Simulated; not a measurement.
# Quasiparticle gap of FeAs2 (Lollingite), part 2 of 3

Aim: the quasiparticle gap of FeAs2 (Lollingite), starting from r2SCAN.

r2SCAN, then G0W0 on it, plane waves, PAW. Known limits of the many-body steps: finite bands, screening cutoff and k mesh; no spin-orbit coupling in G0W0; no spin polarisation.

So far. Step 2 (The r2SCAN band structure): Over mesh and path the gap is 0.533 eV, from k = (0.000, 0.500, 0.200) to k = (0.000, 0.000, 0.250). The least direct gap found is 0.693 eV, at k = (0.000, 0.250, 0.250).

In doubt: one-shot GW on d or f shells is unsure, so the values of those runs are not to be relied on.

## Step 3: The quasiparticle correction

G0W0 replaces the xc potential by a self-energy built once from the orbitals of the start. Levels are corrected in the window of bands that the input names, at points of the mesh.

This step: G0W0 on r2SCAN, plane waves, PAW.

File input.yaml:

```yaml
crystal:
  lattice:
    - [5.3012, 0.0, 0.0]
    - [0.0, 5.9858, 0.0]
    - [0.0, 0.0, 2.8822]
  atoms:
    - { symbol: Fe, position: [0.0, 0.0, 0.0] }
    - { symbol: Fe, position: [0.5, 0.5, 0.5] }
    - { symbol: As, position: [0.1763, 0.3624, 0.0] }
    - { symbol: As, position: [0.8237, 0.6376, 0.0] }
    - { symbol: As, position: [0.6763, 0.1376, 0.5] }
    - { symbol: As, position: [0.3237, 0.8624, 0.5] }
kpoints:
  mp_grid: { grid: [4, 4, 6] }
hamiltonian:
  xc: r2scan
  pseudopotentials: { kind: paw, source: dft }
scf:
  occupations: { method: fixed }
gw:
  n_empty_bands: 921
  ecut_chi: 270.0
  qp_bands: [v2, c2]
  qp_kpoints: band_edges
  screening: { model: contour_deformation }
```

The run is started by

```sh
$ dft run input.yaml --threads 4 --pin off --max-ram 138240MiB --backend cuda --events-out ev --progress --plain --runs-dir out --devices 1 --max-vram 26GiB
```

Numbers of over 12 decimals in the logs are rounded to 6 here.

The log of the run:

```text
GPUs: using 1 of 1 available (devices: 1).
[...]
GPU FFT provider: cuFFT
GPU libraries: cuBLAS 13.8.2, cuFFT 12.4.0, cuSOLVER 12.3.4
Crystal: 6 atoms, lattice volume = 91.458 Å³
Basis set: ecut = 1060 eV, 7157 PW (Γ), exchange–correlation on 240×256×128 points (64 copies of the dense FFT grid, shifted against one another)
Bands: 56, of which v1, the nominal top of the filled ones, is band 46 counted from 1 (45 counted from 0)
Symmetry: 8 space group operations
[...]
k-points: 36 of 96
[...]
GPU buffer pool allocated for 122880 grid points (all kernels)
[...]
SCF iter   1: F=—  HF=-28444.512056 eV  |F-HF|=—  |Δ(HF+E_count)|=         —  Δρ=2.56e-1  dr2=8.87e1  dr2_τ=1.11e1  ethr=3.10e-3  ⟨swp⟩=4.4  Hψ=5597  notcnv=0  defer=256
[...]
SCF iter  12: F=-28435.567972 eV  HF=-28435.567972 eV  |F-HF|=6.88e-9  |Δ(HF+E_count)|=   2.32e-9  Δρ=6.70e-6  dr2=1.39e-8  dr2_τ=8.90e-9  ethr=1.09e-10  ⟨swp⟩=10.2  Hψ=7256  notcnv=0
SCF 1 converged in 12 iterations: F = -28435.567972 eV  dr2 = 1.39e-8
[...]
NSCF: frozen V_eff on 36 k-points
the band table was solved once the SCF had ended and its energy, with any forces and stress, was formed, with the checks that follow a solve (7248 applications of the Hamiltonian). They found nothing against the state; the energy, forces and stress were not computed again (output.eigenvalues in the input reference)
[...]
G₀W₀ screening: q 1/36
[... further progress lines ...]
SCF converged after 12 iterations
Free energy (F): -28435.567972 eV
[...]
Internal energy: -28435.567972 eV  (E = F + TS)
E sigma→0 (E₀):  -28435.567972 eV
Fermi energy:    14.284195 eV
[...]
--- Band table (eV; the first three rows and the last of 36) ---
  k-point 0: bands = [... 42 lower, 13.7463, 14.0337, 14.1137, 14.2250, 16.2676, 17.0473, 18.8809, 19.4265, ... 6 higher]
  k-point 1: bands = [... 42 lower, 13.7087, 13.7226, 13.8936, 14.1289, 15.1162, 16.3250, 16.7994, 17.9904, ... 6 higher]
  k-point 2: bands = [... 42 lower, 13.3393, 13.5065, 13.6260, 14.1209, 14.8822, 15.2409, 16.3059, 16.3339, ... 6 higher]
  k-point 35: bands = [... 42 lower, 13.4956, 13.4956, 14.2609, 14.2609, 15.2602, 15.2602, 17.1561, 17.1561, ... 6 higher]
--- G₀W₀: contour deformation, 8 samples at zero and on the imaginary axis and 1 off it, 96 q-points, 921 empty bands' worth ---
  eigenvalues of the whole cell's RPA ε∞ on this k-mesh (on a slab, of 1 + 4πα/V) = 20.2562, 20.9012, 24.0435; static W/v taken at q = 0 is 0.046699
  bands read: the sum over 967 bands ends inside a degenerate multiplet in 23 slots, whose members it reads at an even weight; the widest, k=3: bands 967 to 968 (counted from 1) at 1/2 each
  gw.qp_kpoints: band_edges: 36 of 36 stored k-points solved, in 1 pass; an edge of the gap read off the rows below is read off those points alone
    ik  band        ε_KS         Σx   Σc(E_QP)       V_xc       Z   E_QP_lin       E_QP  E_QP is
     0    45     14.1137   -36.1639     5.8975   -30.9244  0.6257    14.7578    14.7717  root
     0    46     14.2250   -32.5457     3.6037   -29.4561  0.6513    14.7332    14.7393  root
     0    47     16.2676   -25.3180    -3.7879   -29.5671  0.6668    16.7308    16.7288  root
     0    48     17.0473   -10.8598    -4.2647   -14.9883  0.7716    16.9112    16.9110  root
     1    45     13.8936   -34.7571     5.7412   -29.6357  0.6241    14.4987    14.5135  root
     1    46     14.1289   -31.4617     3.2960   -28.6366  0.6573    14.5946    14.5999  root
     1    47     15.1162   -19.3778    -3.5404   -23.1487  0.6958    15.3476    15.3467  root
     1    48     16.3250   -24.3250    -3.8571   -28.6051  0.6723    16.7511    16.7481  root
     2    45     13.6260   -33.6355     5.4929   -28.7260  0.6212    14.1937    14.2094  root
     2    46     14.1209   -31.9815     3.6331   -28.8374  0.6533    14.6042    14.6100  root
     2    47     14.8822   -24.6023    -4.1090   -29.1926  0.6445    15.3685    15.3635  root
     2    48     15.2409   -20.8978    -4.0830   -25.2915  0.6785    15.5542    15.5516  root
     3    45     13.9776   -31.6885     4.6035   -27.5600  0.6524    14.4456    14.4526  root
     3    46     13.9776   -31.6885     4.6035   -27.5600  0.6524    14.4456    14.4526  root
     3    47     15.1785   -24.3293    -4.7003   -29.5003  0.6407    15.6568    15.6492  root
     3    48     15.1785   -24.3293    -4.7003   -29.5003  0.6407    15.6568    15.6492  root
     4    45     14.0503   -35.7131     5.9335   -30.4219  0.6254    14.6785    14.6926  root
     4    46     14.1668   -31.9246     3.7928   -28.6213  0.6543    14.6503    14.6563  root
     4    47     16.4230   -23.5348    -4.0644   -27.9841  0.6776    16.8085    16.8078  root
     4    48     17.3403   -15.7621    -4.3605   -20.1754  0.7398    17.3933    17.3932  root
     5    45     13.9774   -27.6347     3.4367   -24.4775  0.6778    14.2546    14.2570  root
     5    46     14.2537   -33.0197     4.3969   -29.1497  0.6511    14.7737    14.7806  root
     5    47     15.3428   -19.5907    -3.4111   -23.2346  0.6965    15.5768    15.5756  root
     5    48     16.4505   -15.8589    -3.7869   -19.6915  0.7246    16.4961    16.4962  root
     6    45     13.5691   -32.1455     5.1669   -27.5050  0.6276    14.0835    14.0956  root
     6    46     14.1731   -32.0408     4.2577   -28.2672  0.6564    14.6513    14.6573  root
     6    47     14.9397   -24.5127    -4.1667   -29.1553  0.6456    15.4209    15.4156  root
     6    48     15.1964   -22.9371    -3.5572   -26.8938  0.6670    15.5998    15.5957  root
     7    45     13.7999   -31.1250     4.5549   -27.0316  0.6476    14.2529    14.2614  root
     7    46     13.7999   -31.1250     4.5549   -27.0316  0.6476    14.2529    14.2614  root
     7    47     15.1780   -24.7740    -4.6156   -29.8814  0.6374    15.6785    15.6699  root
     7    48     15.1780   -24.7740    -4.6156   -29.8814  0.6374    15.6785    15.6699  root
     8    45     14.0737   -29.6030     3.9681   -26.0148  0.6690    14.4496    14.4536  root
     8    46     14.0737   -29.6030     3.9681   -26.0148  0.6690    14.4496    14.4536  root
     8    47     17.1386   -18.6291    -4.8934   -23.6867  0.7069    17.3033    17.3028  root
     8    48     17.1386   -18.6291    -4.8934   -23.6867  0.7069    17.3033    17.3028  root
     9    45     14.2842   -30.7219     4.1562   -26.9825  0.6677    14.6968    14.7010  root
     9    46     14.2842   -30.7219     4.1562   -26.9825  0.6677    14.6968    14.7010  root
     9    47     15.8743   -19.0881    -3.3223   -22.6052  0.7014    16.0704    16.0692  root
     9    48     15.8743   -19.0881    -3.3223   -22.6052  0.7014    16.0704    16.0692  root
[...]
33    45     14.1169   -29.2612     3.8232   -25.8038  0.6735    14.4791    14.4826  root
    33    46     14.1169   -29.2612     3.8232   -25.8038  0.6735    14.4791    14.4826  root
    33    47     15.9450   -22.1792    -4.1213   -26.6383  0.6881    16.2849    16.2828  root
    33    48     15.9450   -22.1792    -4.1213   -26.6383  0.6881    16.2849    16.2828  root
    34    45     14.0321   -29.1143     4.0499   -25.4240  0.6698    14.3878    14.3917  root
    34    46     14.0321   -29.1143     4.0499   -25.4240  0.6698    14.3878    14.3917  root
    34    47     15.1692   -23.0332    -4.6414   -28.0673  0.6580    15.5660    15.5618  root
    34    48     15.1692   -23.0332    -4.6414   -28.0673  0.6580    15.5660    15.5618  root
    35    45     14.2609   -22.5895     2.2779   -20.3159  0.7273    14.2652    14.2652  root
    35    46     14.2609   -22.5895     2.2779   -20.3159  0.7273    14.2652    14.2652  root
    35    47     15.2602   -24.5935    -5.1517   -30.2134  0.6344    15.7372    15.7283  root
    35    48     15.2602   -24.5935    -5.1517   -30.2134  0.6344    15.7372    15.7283  root
```

Wall time 7.3 min (1 × NVIDIA H100 80GB HBM3 (shared by 3 runs) with 4 threads of AMD EPYC 7R13 (Zen 3), shared host); peak memory 11 GiB.

This step gave:

```
bands summed                                    : 967
RPA ε∞ on this mesh (eigenvalues)               : 20.26, 20.90, 24.04
plane waves in the screening matrix             : 905
q-points in the mesh                            : 96
G0W0 gap over the corrected points              : 0.5661 eV
k of the valence top                            : 0, 0.25, 0.1667
k of the conduction bottom                      : 0, 0, 0.1667
starting gap on the mesh                        : 0.5980 eV
Z at the valence top                            : 0.6511
Z at the conduction bottom                      : 0.6958
least direct G0W0 gap over the corrected points : 0.7468 eV
```

Over all 36 irreducible mesh points the G0W0 gap is 0.566 eV, from k = (0.000, 0.250, 0.167) to k = (0.000, 0.000, 0.167). The r2SCAN gap of this run on the mesh is 0.598 eV. Other states bound it: the two that bound the G0W0 gap lie 0.862 eV apart in r2SCAN, so state for state the correction is 0.566 − 0.862 = −0.296 eV, while gap against gap it is 0.566 − 0.598 = −0.032 eV. The start of this run differs from the step before in mesh (4×4×8 and 4×4×6), files (soft_1 PAW and hard PAW) and plane-wave cutoff (500 eV and 1060 eV). The program's warnings for this run: metallic iterate.

Labels follow the order of the start: v1 is the top filled band, c1 the lowest empty one; levels that stay degenerate share a row, the window can cut a multiplet, doubted levels are not marked in this list, bands outside the window were not corrected, and the list may be a part of the corrected levels. The levels before and after the correction (eV, zero at the valence-band top of each column):

```
           conduction bottom  valence top
Kohn-Sham               0.60         0.00
     G0W0               0.57         0.00
```

```
                       level  occupation  energy (eV)
Kohn-Sham     (0 0 0.167) v2           2       -0.391
Kohn-Sham     (0 0 0.167) v1           2       -0.155
Kohn-Sham     (0 0 0.167) c1           0        0.832
Kohn-Sham     (0 0 0.167) c2           0        2.041
Kohn-Sham  (0 0.25 0.167) v2           2       -0.307
Kohn-Sham  (0 0.25 0.167) v1           2       -0.030
Kohn-Sham  (0 0.25 0.167) c1           0        1.059
Kohn-Sham  (0 0.25 0.167) c2           0        2.166
     G0W0     (0 0 0.167) v2           2       -0.267
     G0W0     (0 0 0.167) v1           2       -0.181
     G0W0     (0 0 0.167) c1           0        0.566
     G0W0     (0 0 0.167) c2           0        1.968
     G0W0  (0 0.25 0.167) v2           2       -0.524
     G0W0  (0 0.25 0.167) v1           2        0.000
     G0W0  (0 0.25 0.167) c1           0        0.795
     G0W0  (0 0.25 0.167) c2           0        1.716
```

The parts of the quasiparticle energy for the two states that bound the G0W0 gap, in eV on the run's own scale (QP = start + Σx + Σc − Vxc, with Σc at the quasiparticle energy):

```
             edge                      k  band   start       Σx      Σc      Vxc      Z      QP
      valence top  (0.000, 0.250, 0.167)    46  14.254  −33.020   4.397  −29.150  0.651  14.781
conduction bottom  (0.000, 0.000, 0.167)    47  15.116  −19.378  −3.540  −23.149  0.696  15.347
```

[end of part 2 of 3]

[Paths, hosts, dates, memory and timing lines, banners, echoed tables and standing remarks are left out of the program output.]

[Logs are printed without paths, hosts, clocks, repeated set-up lines and the standing remarks that a program may print on its own settings, such as how far it seeks lower states.]

[Runs of the session that timed out or met a known fault of the program may be left out.]

[Cells called generated may have been cut or substituted from an entry of the Crystallography Open Database or the Materials Project.]

[Hosts, paths, dates, database ids (printed as entryN), source tags and the programs' standing remarks are cut or masked in the printed files.]

[Where an RPA ε∞ is given, it is that of the G0W0 mesh and is not shown converged in it. Names of k-points follow the symmetry that the program found, which can be lower than the space group named. Band edges on a path are those of the sampled points; other points can move an edge, and change direct to indirect where valleys lie close.]

[Hybrid gaps are those of their k-mesh and are not shown converged in it.]
